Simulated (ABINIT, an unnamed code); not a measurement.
# Quasiparticle gap of Sr3AsN (Pm-3m) in ABINIT, part 2 of 3

Wanted: ground state, empty states, screening and self-energy for Sr3AsN (Pm-3m).

ABINIT 10.8.3; PBEsol and many-body steps on it, plane waves. Known limits of the many-body steps: not at the basis limit; screening runs away on this mesh; no spin-orbit coupling; coarse k mesh.

So far. Step 2 (Ground state): The gap is direct, at Γ.

## Step 3: Bands along the symmetry lines

Level of this step: DFT, PBEsol, plane waves, norm-conserving pseudopotentials (ABINIT).

The cheap functional maps the bands first; the places of the edges decide which points the dearer methods must see.

Contents of run.abi:

```
acell 3*1.0 Angstrom
rprim 
  5.095669390000 0.000000000000 0.000000000000
  0.000000000000 5.095669390000 0.000000000000
  0.000000000000 0.000000000000 5.095669390000
ntypat 3
znucl 38 33 7
natom 5
typat 1 1 1 2 3
xred 
  0.000000000000 0.500000000000 0.500000000000
  0.500000000000 0.000000000000 0.500000000000
  0.500000000000 0.500000000000 0.000000000000
  0.000000000000 0.000000000000 0.000000000000
  0.500000000000 0.500000000000 0.500000000000
pp_dirpath "pseudos"
pseudos "Sr.upf, As.upf, N.upf"
ecut 44
iscf -2
irdden 1
kptopt 0
nkpt 50
kpt 
  0.00000000 0.00000000 0.00000000
  0.00000000 0.06250000 0.00000000
  0.00000000 0.12500000 0.00000000
  0.00000000 0.18750000 0.00000000
  0.00000000 0.25000000 0.00000000
  0.00000000 0.31250000 0.00000000
  0.00000000 0.37500000 0.00000000
  0.00000000 0.43750000 0.00000000
  0.00000000 0.50000000 0.00000000
  0.06250000 0.50000000 0.00000000
  0.12500000 0.50000000 0.00000000
  0.18750000 0.50000000 0.00000000
  0.25000000 0.50000000 0.00000000
  0.31250000 0.50000000 0.00000000
  0.37500000 0.50000000 0.00000000
  0.43750000 0.50000000 0.00000000
  0.50000000 0.50000000 0.00000000
  0.43750000 0.43750000 0.00000000
  0.37500000 0.37500000 0.00000000
  0.31250000 0.31250000 0.00000000
  0.25000000 0.25000000 0.00000000
  0.18750000 0.18750000 0.00000000
  0.12500000 0.12500000 0.00000000
  0.06250000 0.06250000 0.00000000
  0.00000000 0.00000000 0.00000000
  0.06250000 0.06250000 0.06250000
  0.12500000 0.12500000 0.12500000
  0.18750000 0.18750000 0.18750000
  0.25000000 0.25000000 0.25000000
  0.31250000 0.31250000 0.31250000
  0.37500000 0.37500000 0.37500000
  0.43750000 0.43750000 0.43750000
  0.50000000 0.50000000 0.50000000
  0.43750000 0.50000000 0.43750000
  0.37500000 0.50000000 0.37500000
  0.31250000 0.50000000 0.31250000
  0.25000000 0.50000000 0.25000000
  0.18750000 0.50000000 0.18750000
  0.12500000 0.50000000 0.12500000
  0.06250000 0.50000000 0.06250000
  0.00000000 0.50000000 0.00000000
  0.50000000 0.50000000 0.50000000
  0.50000000 0.50000000 0.43750000
  0.50000000 0.50000000 0.37500000
  0.50000000 0.50000000 0.31250000
  0.50000000 0.50000000 0.25000000
  0.50000000 0.50000000 0.18750000
  0.50000000 0.50000000 0.12500000
  0.50000000 0.50000000 0.06250000
  0.50000000 0.50000000 0.00000000
istwfk *1
nband 36
nbdbuf 2
tolwfr 1e-08
nstep 40
prtwf 0
prtvol 0
indata_prefix "in"
outdata_prefix "out"
tmpdata_prefix "tmp"
```

Command:

```console
$ OMP_NUM_THREADS=1 mpirun -n 4 abinit run.abi > log
```

Numbers of over 12 decimals in the logs are rounded to 6 here.

The log of the run:

```text
.Version 10.8.3 of ABINIT. v10.8.2 released Aug 2026.

 Symmetries : space group Pm -3 m (#221); Bravais cP (primitive cubic)
[... echo of the input left out ...]
== DATASET  1 ==================================================================
-   mpi_nproc: 4, omp_nthreads: 1 (-1 if OMP is not activated)

--- !DatasetInfo
iteration_state: {dtset: 1, }
dimensions: {natom: 5, nkpt: 50, mband: 36, nsppol: 1, nspinor: 1, nspden: 1, mpw: 12533, }
cutoff_energies: {ecut:  44.0, pawecutdg:  -1.0, }
electrons: {nelect:   5.80000000E+01, charge:   0.00000000E+00, occopt:   1.00000000E+00, tsmear:   1.00000000E-02, }

 Real(R)+Recip(G) space primitive vectors, cartesian coordinates (Bohr,Bohr^-1):
 R(1)=  9.6294196  0.0000000  0.0000000  G(1)=  0.1038484  0.0000000  0.0000000
 R(2)=  0.0000000  9.6294196  0.0000000  G(2)=  0.0000000  0.1038484  0.0000000
 R(3)=  0.0000000  0.0000000  9.6294196  G(3)=  0.0000000  0.0000000  0.1038484
 Unit cell volume ucvol=  8.9289488E+02 bohr^3
 Angles (23,13,12)=  9.00000000E+01  9.00000000E+01  9.00000000E+01 degrees

 getcut: wavevector=  0.0000  0.0000  0.0000  ngfft=  60  60  60
         ecut(hartree)=     44.000   => boxcut(ratio)=   2.08670

--- Pseudopotential description ------------------------------------------------
- Sr Generated using ONCVPSP code by D. R. Hamann
- 38.00000  10.00000  180301                  znucl, zion, pspdat
12 -116133 2 -1 1834                          pspcod,pspxc,lmax,lloc,mmax
     nproj     2     2     2
  pspatm : epsatm=   12.48409843
         --- l  ekb(1:nproj) -->
             0    9.951598    0.911603
             1    7.490528    1.680892
             2    3.909932    0.853123
 pspatm: atomic psp has been read  and splines computed

- As Generated using ONCVPSP code by D. R. Hamann
- 33.00000  23.00000  180301                  znucl, zion, pspdat
12 -116133 2 -1 1342                          pspcod,pspxc,lmax,lloc,mmax
     nproj     2     2     2
  pspatm : epsatm=   24.49033745
         --- l  ekb(1:nproj) -->
[...]
pspatm: atomic psp has been read  and splines computed

- N Generated using ONCVPSP code by D. R. Hamann
-  7.00000   5.00000  180301                  znucl, zion, pspdat
12 -116133 1 -1 1058                          pspcod,pspxc,lmax,lloc,mmax
     nproj     2     2     0
  pspatm : epsatm=    5.26508482
         --- l  ekb(1:nproj) -->
[...]
pspatm: atomic psp has been read  and splines computed

--------------------------------------------------------------------------------

================================================================================
 prteigrs : about to open file out_EIG
 Non-SCF case, kpt    1 (  0.00000  0.00000  0.00000), residuals and eigenvalues=
  2.64E-09  1.64E-09  2.67E-09  8.71E-09  7.58E-09  5.61E-09  5.77E-09  3.41E-09
  7.21E-09  7.96E-09  5.07E-09  9.98E-09  2.44E-09  5.12E-09  7.45E-09  3.14E-09
[...]
8.34E-09  9.27E-09  5.40E-09  1.01E-03
[...]
Non-SCF case, kpt   49 (  0.50000  0.50000  0.06250), residuals and eigenvalues=
[...]
Non-SCF case, kpt   50 (  0.50000  0.50000  0.00000), residuals and eigenvalues=
[...]
1.4074E-01  1.8116E-01  1.8116E-01  1.8276E-01  2.0603E-01  3.2867E-01
  3.5095E-01  3.5095E-01  3.5577E-01  3.5577E-01  3.6127E-01  3.8807E-01

--- !ResultsGS
iteration_state: {dtset: 1, }
comment   : Summary of ground state results
lattice_vectors:
- [  9.6294196,   0.0000000,   0.0000000, ]
- [  0.0000000,   9.6294196,   0.0000000, ]
- [  0.0000000,   0.0000000,   9.6294196, ]
lattice_lengths: [   9.62942,    9.62942,    9.62942, ]
lattice_angles: [ 90.000,  90.000,  90.000, ] # degrees, (23, 13, 12)
lattice_volume:   8.9289488E+02
convergence: {deltae:  0.000E+00, res2:  0.000E+00, residm:  9.976E-09, diffor:  0.000E+00, }
etotal    :  -4.18180219E+02
entropy   :   0.00000000E+00
fermie    :   2.37106710E-01
cartesian_stress_tensor: null
pressure_GPa: null
xred      :
- [  0.0000E+00,   5.0000E-01,   5.0000E-01, Sr]
- [  5.0000E-01,   0.0000E+00,   5.0000E-01, Sr]
- [  5.0000E-01,   5.0000E-01,   0.0000E+00, Sr]
- [  0.0000E+00,   0.0000E+00,   0.0000E+00, As]
- [  5.0000E-01,   5.0000E-01,   5.0000E-01,  N]
cartesian_forces: null
force_length_stats: {min: null, max: null, mean: null, }

 Integrated electronic density in atomic spheres:
 ------------------------------------------------
 Atom  Sphere_radius  Integrated_density
[...]
================================================================================

 ----iterations are completed or convergence reached----

 Mean square residual over all n,k,spin=   54.103E-10; max=  99.762E-10
 reduced coordinates (array xred) for    5 atoms
[...]
0.000000000000      0.000000000000      0.000000000000
       0.500000000000      0.500000000000      0.500000000000

 cartesian coordinates (angstrom) at end:
[...]
length scales=  1.889726125908  1.889726125908  1.889726125908 bohr
              =  1.000000000000  1.000000000000  1.000000000000 angstroms
 prteigrs : about to open file out_EIG
 Eigenvalues (hartree) for nkpt=  50  k points:
 kpt#   1, nband= 36, wtk=  1.00000, kpt=  0.0000  0.0000  0.0000 (reduced coord)
[...]
kpt#   2, nband= 36, wtk=  1.00000, kpt=  0.0000  0.0625  0.0000 (reduced coord)
[...]
kpt#   3, nband= 36, wtk=  1.00000, kpt=  0.0000  0.1250  0.0000 (reduced coord)
[...]
kpt#  49, nband= 36, wtk=  1.00000, kpt=  0.5000  0.5000  0.0625 (reduced coord)
[...]
0.35624    0.35624    0.36071    0.38874
 kpt#  50, nband= 36, wtk=  1.00000, kpt=  0.5000  0.5000  0.0000 (reduced coord)
[...]
-0.38720   -0.38720   -0.37973   -0.37680   -0.36608   -0.16011   -0.10444    0.14074
   0.14074    0.18116    0.18116    0.18276    0.20603    0.32867    0.35095    0.35095
   0.35577    0.35577    0.36127    0.38807

== END DATASET(S) ==============================================================
================================================================================

 -outvars: echo values of variables after computation  --------
            nband          36
             nkpt          50
          spgroup         221
 [... the other variables as echoed above ...]

 Calculation completed.
```

This step gave:

* gap: 0.4030 eV
* k of the valence top: 0, 0, 0
* k of the conduction bottom: 0, 0, 0
* least direct gap: 0.4030 eV

The gap is 0.403 eV, as in the run before at this level.

Electronic bands along the path, in eV, zero at the top of the highest filled band:

```tsv
point	band 26	band 27	band 28	band 29	band 30	band 31	band 32	band 33
Γ	-0.89	0.00	0.00	0.00	0.40	0.45	0.45	1.40
halfway	-1.06	-1.06	-0.36	-0.36	0.95	0.98	1.63	2.28
X	-1.23	-1.23	-0.54	-0.54	1.74	1.78	2.00	3.07
halfway	-1.38	-1.36	-1.22	-0.71	2.20	2.51	2.68	3.07
M	-1.52	-1.52	-1.48	-0.85	2.49	3.10	3.10	3.23
halfway	-1.21	-1.19	-0.91	-0.57	1.42	1.95	2.09	2.27
Γ	-0.89	0.00	0.00	0.00	0.40	0.45	0.45	1.40
halfway	-1.78	-1.19	-1.12	-1.12	2.01	2.01	2.15	3.16
R	-2.49	-1.43	-1.43	-1.43	2.11	2.11	2.11	2.78
halfway	-1.58	-1.48	-1.36	-1.28	2.50	2.59	2.71	2.94
X	-1.23	-1.23	-0.54	-0.54	1.74	1.78	2.00	3.07
jump to R	-2.49	-1.43	-1.43	-1.43	2.11	2.11	2.11	2.78
halfway	-1.74	-1.52	-1.52	-1.46	2.36	2.64	2.64	3.09
M	-1.52	-1.52	-1.48	-0.85	2.49	3.10	3.10	3.23
```

## Step 4: Empty states on the mesh, 2×2×2 mesh, 101 bands

The sums over transitions need many empty states on a uniform mesh; this step solves for them.

Contents of run.abi:

```
acell 3*1.0 Angstrom
rprim 
  5.095669390000 0.000000000000 0.000000000000
  0.000000000000 5.095669390000 0.000000000000
  0.000000000000 0.000000000000 5.095669390000
ntypat 3
znucl 38 33 7
natom 5
typat 1 1 1 2 3
xred 
  0.000000000000 0.500000000000 0.500000000000
  0.500000000000 0.000000000000 0.500000000000
  0.500000000000 0.500000000000 0.000000000000
  0.000000000000 0.000000000000 0.000000000000
  0.500000000000 0.500000000000 0.500000000000
pp_dirpath "pseudos"
pseudos "Sr.upf, As.upf, N.upf"
ecut 44
ngkpt 2 2 2
nshiftk 1
shiftk 0 0 0
kptopt 1
chksymbreak 0
iscf -2
irdden 1
istwfk *1
nband 101
nbdbuf 8
tolwfr 1e-09
nstep 60
prtvol 0
indata_prefix "in"
outdata_prefix "out"
tmpdata_prefix "tmp"
```

The log of the run:

```text
.Version 10.8.3 of ABINIT. v10.8.2 released Aug 2026.

 Symmetries : space group Pm -3 m (#221); Bravais cP (primitive cubic)
[... echo of the input left out ...]
== DATASET  1 ==================================================================
-   mpi_nproc: 4, omp_nthreads: 1 (-1 if OMP is not activated)

--- !DatasetInfo
iteration_state: {dtset: 1, }
dimensions: {natom: 5, nkpt: 4, mband: 101, nsppol: 1, nspinor: 1, nspden: 1, mpw: 12533, }
cutoff_energies: {ecut:  44.0, pawecutdg:  -1.0, }
electrons: {nelect:   5.80000000E+01, charge:   0.00000000E+00, occopt:   1.00000000E+00, tsmear:   1.00000000E-02, }

 Real(R)+Recip(G) space primitive vectors, cartesian coordinates (Bohr,Bohr^-1):
 R(1)=  9.6294196  0.0000000  0.0000000  G(1)=  0.1038484  0.0000000  0.0000000
 R(2)=  0.0000000  9.6294196  0.0000000  G(2)=  0.0000000  0.1038484  0.0000000
 R(3)=  0.0000000  0.0000000  9.6294196  G(3)=  0.0000000  0.0000000  0.1038484
 Unit cell volume ucvol=  8.9289488E+02 bohr^3
 Angles (23,13,12)=  9.00000000E+01  9.00000000E+01  9.00000000E+01 degrees

 getcut: wavevector=  0.0000  0.0000  0.0000  ngfft=  60  60  60
         ecut(hartree)=     44.000   => boxcut(ratio)=   2.08670

--- Pseudopotential description ------------------------------------------------
- Sr Generated using ONCVPSP code by D. R. Hamann
- 38.00000  10.00000  180301                  znucl, zion, pspdat
12 -116133 2 -1 1834                          pspcod,pspxc,lmax,lloc,mmax
     nproj     2     2     2
  pspatm : epsatm=   12.48409843
         --- l  ekb(1:nproj) -->
             0    9.951598    0.911603
             1    7.490528    1.680892
             2    3.909932    0.853123
 pspatm: atomic psp has been read  and splines computed

- As Generated using ONCVPSP code by D. R. Hamann
- 33.00000  23.00000  180301                  znucl, zion, pspdat
12 -116133 2 -1 1342                          pspcod,pspxc,lmax,lloc,mmax
     nproj     2     2     2
  pspatm : epsatm=   24.49033745
         --- l  ekb(1:nproj) -->
[...]
pspatm: atomic psp has been read  and splines computed

- N Generated using ONCVPSP code by D. R. Hamann
-  7.00000   5.00000  180301                  znucl, zion, pspdat
12 -116133 1 -1 1058                          pspcod,pspxc,lmax,lloc,mmax
     nproj     2     2     0
  pspatm : epsatm=    5.26508482
         --- l  ekb(1:nproj) -->
[...]
pspatm: atomic psp has been read  and splines computed

--------------------------------------------------------------------------------

================================================================================
 prteigrs : about to open file out_EIG
 Non-SCF case, kpt    1 (  0.00000  0.00000  0.00000), residuals and eigenvalues=
  2.40E-10  6.28E-10  2.43E-10  9.75E-10  1.78E-10  1.53E-10  2.30E-10  3.79E-10
  3.50E-10  5.68E-10  3.09E-10  3.09E-10  1.72E-10  2.13E-10  9.09E-10  4.52E-10
  6.21E-10  7.67E-10  3.12E-10  3.31E-10  4.98E-10  2.41E-10  5.67E-10  1.38E-10
[...]
3.14E-08  4.02E-07  6.97E-06  8.40E-05  4.66E-04
 -6.5207E+00 -4.4449E+00 -4.4449E+00 -4.4449E+00 -1.0446E+00 -1.0397E+00
 -1.0397E+00 -1.0322E+00 -1.0322E+00 -1.0322E+00 -1.0321E+00 -1.0321E+00
 -3.9801E-01 -3.9801E-01 -3.9801E-01 -3.8475E-01 -3.8475E-01 -3.8475E-01
[...]
1.1547E+00  1.1547E+00  1.1652E+00  1.1652E+00  1.1652E+00  1.1961E+00
  1.1961E+00  1.1961E+00  1.2099E+00  1.2435E+00  1.2435E+00  1.2435E+00
  1.2842E+00  1.2842E+00  1.2842E+00  1.3431E+00  1.3561E+00
 prteigrs : prtvol=0 or 1, do not print more k-points.

--- !ResultsGS
iteration_state: {dtset: 1, }
comment   : Summary of ground state results
lattice_vectors:
- [  9.6294196,   0.0000000,   0.0000000, ]
- [  0.0000000,   9.6294196,   0.0000000, ]
- [  0.0000000,   0.0000000,   9.6294196, ]
lattice_lengths: [   9.62942,    9.62942,    9.62942, ]
lattice_angles: [ 90.000,  90.000,  90.000, ] # degrees, (23, 13, 12)
lattice_volume:   8.9289488E+02
convergence: {deltae:  0.000E+00, res2:  0.000E+00, residm:  9.995E-10, diffor:  0.000E+00, }
etotal    :  -4.18180219E+02
entropy   :   0.00000000E+00
fermie    :   2.37106710E-01
cartesian_stress_tensor: null
pressure_GPa: null
xred      :
- [  0.0000E+00,   5.0000E-01,   5.0000E-01, Sr]
- [  5.0000E-01,   0.0000E+00,   5.0000E-01, Sr]
- [  5.0000E-01,   5.0000E-01,   0.0000E+00, Sr]
- [  0.0000E+00,   0.0000E+00,   0.0000E+00, As]
- [  5.0000E-01,   5.0000E-01,   5.0000E-01,  N]
cartesian_forces: null
force_length_stats: {min: null, max: null, mean: null, }

 Integrated electronic density in atomic spheres:
 ------------------------------------------------
 Atom  Sphere_radius  Integrated_density
[...]
================================================================================

 ----iterations are completed or convergence reached----

 Mean square residual over all n,k,spin=   47.137E-11; max=  99.953E-11
 reduced coordinates (array xred) for    5 atoms
[...]
0.000000000000      0.000000000000      0.000000000000
       0.500000000000      0.500000000000      0.500000000000

 cartesian coordinates (angstrom) at end:
    1      0.000000     2.547835     2.547835
    2      2.547835     0.000000     2.547835
    3      2.547835     2.547835     0.000000
    4      0.000000     0.000000     0.000000
    5      2.547835     2.547835     2.547835
 length scales=  1.889726125908  1.889726125908  1.889726125908 bohr
              =  1.000000000000  1.000000000000  1.000000000000 angstroms
 prteigrs : about to open file out_EIG
 Eigenvalues (hartree) for nkpt=   4  k points:
 kpt#   1, nband=101, wtk=  0.12500, kpt=  0.0000  0.0000  0.0000 (reduced coord)
[...]
1.12134    1.12249    1.12249    1.12249    1.15466    1.15466    1.16522    1.16522
   1.16522    1.19614    1.19614    1.19614    1.20990    1.24346    1.24346    1.24346
   1.28421    1.28421    1.28421    1.34311    1.35608
 prteigrs : prtvol=0 or 1, do not print more k-points.

== END DATASET(S) ==============================================================
================================================================================

 -outvars: echo values of variables after computation  --------
            nband         101
             nkpt           4
          spgroup         221
 [... the other variables as echoed above ...]

 Calculation completed.
```

Numbers from this step:

| Property | Result |
| --- | --- |
| gap | 0.4030 eV |
| k of the valence top | 0, 0, 0 |
| k of the conduction bottom | 0, 0, 0 |
| least direct gap | 0.4030 eV |
| k points computed | 4 |
| lowest point of the top converged band, above the valence top | 26.47 eV |

On this mesh the gap is 0.403 eV.

## Step 5: Screening, 2×2×2 mesh, 93 bands, screening to 98 eV

The RPA dielectric matrix is built and inverted for each q.

This step: RPA screening on PBEsol, plane waves, norm-conserving pseudopotentials.

run.abi: that of step 4 with these lines changed.

```diff
@@ -23,10 +23,11 @@
 chksymbreak 0
-iscf -2
-irdden 1
 istwfk *1
-nband 101
-nbdbuf 8
-tolwfr 1e-09
-nstep 60
-prtvol 0
+occopt 1
+irdwfk 1
+optdriver 3
+nband 93
+ecuteps 3.6
+inclvkb 2
+awtr 1
+symchi 1
 indata_prefix "in"
```

The log of the run:

```text
.Version 10.8.3 of ABINIT. v10.8.2 released Aug 2026.

 Symmetries : space group Pm -3 m (#221); Bravais cP (primitive cubic)
[... echo of the input left out ...]
== DATASET  1 ==================================================================
-   mpi_nproc: 4, omp_nthreads: 1 (-1 if OMP is not activated)

--- !DatasetInfo
iteration_state: {dtset: 1, }
dimensions: {natom: 5, nkpt: 4, mband: 93, nsppol: 1, nspinor: 1, nspden: 1, mpw: 12533, }
cutoff_energies: {ecut:  44.0, pawecutdg:  -1.0, }
electrons: {nelect:   5.80000000E+01, charge:   0.00000000E+00, occopt:   1.00000000E+00, tsmear:   1.00000000E-02, }

 SCREENING: Calculation of the susceptibility and dielectric matrices

 Based on a program developped by R.W. Godby, V. Olevano, G. Onida, and L. Reining.
 Incorporated in ABINIT by V. Olevano, G.-M. Rignanese, and M. Torrent.
.Using double precision arithmetic ; gwpc =  8

[... cell and pseudopotentials left out ...]
--------------------------------------------------------------------------------

 ==== K-mesh for the wavefunctions ====
 Number of points in the irreducible wedge :     4
[... list of points left out ...]
 Together with 48 symmetry operations and time-reversal symmetry
 yields     8 points in the full Brillouin Zone.

 ==== Q-mesh for the screening function ====
 Number of points in the irreducible wedge :     4
[... list of points left out ...]
 Together with 48 symmetry operations and time-reversal symmetry
 yields     8 points in the full Brillouin Zone.

 setmesh: FFT mesh size selected  =    40x   40x   40
          total number of points  =        64000

 vcoul_init : cutoff-mode = AUXILIARY_FUNCTION
 q-points for optical limit:   1
     1)      0.000010    0.000020    0.000030

- screening: taking advantage of time-reversal symmetry
- Maximum band index for partially occupied states nbvw = 29
- Remaining bands to be divided among processors   nbcw = 64
- Number of bands treated by each node ~16

 Number of electrons calculated from density =   58.0000; Expected =   58.0000
 average of density, n =  0.064957
 r_s =    1.5432
 omega_plasma =   24.5850 [eV]

 calculating chi0 at frequencies [eV] :
  1    0.000000E+00    0.000000E+00
  2    0.000000E+00    2.458496E+01

--------------------------------------------------------------------------------
  q-point number  1        q = ( 0.000000, 0.000000, 0.000000) [r.l.u.]
--------------------------------------------------------------------------------
[... chi0 elements left out ...]
 For q-point:  0.000010 0.000020 0.000030
  dielectric constant = 173.4371
  dielectric constant without local fields = 191.5446

  Average fulfillment of the sum rule on Im[epsilon] for q-point    1 :     42.45  [%]
[... wings left out ...]
  q-point number  2        q = ( 0.500000, 0.000000, 0.000000) [r.l.u.]
--------------------------------------------------------------------------------
[... chi0 elements left out ...]
  Average fulfillment of the sum rule on Im[epsilon] for q-point    2 :     49.76  [%]

 [... 2 further q-points ...]
```

Numbers from this step:

- ε∞ with local fields, on this mesh, along the program's q direction: 173.4
- the same without local fields: 191.5
- plasma frequency: 24.59 eV
- plane waves in the screening matrix: 257

Local fields lower ε∞ by 9 %. The value itself is an artefact of the mesh, where one narrow direct gap carries too much weight.

[end of part 2 of 3]

[Paths, hosts, dates, memory and timing lines, banners, echoed tables and standing remarks are left out of the program output.]

[Logs are printed without paths, hosts, clocks, repeated set-up lines and the standing remarks that a program may print on its own settings, such as how far it seeks lower states.]

[Runs of the session that timed out or met a known fault of the program may be left out.]

[Hosts, paths, dates, database ids (printed as entryN), source tags and the programs' standing remarks are cut or masked in the printed files.]

[G0W0 gaps are taken among the corrected bands and points alone; a level outside them can change the order at an edge.]

[Where the unnamed code stands beside ABINIT at settings called matched, ABINIT's density can come from a denser mesh and the files from another edition; pairs whose starting gaps differed by over 0.03 eV were left out, so agreement reads better than it is.]
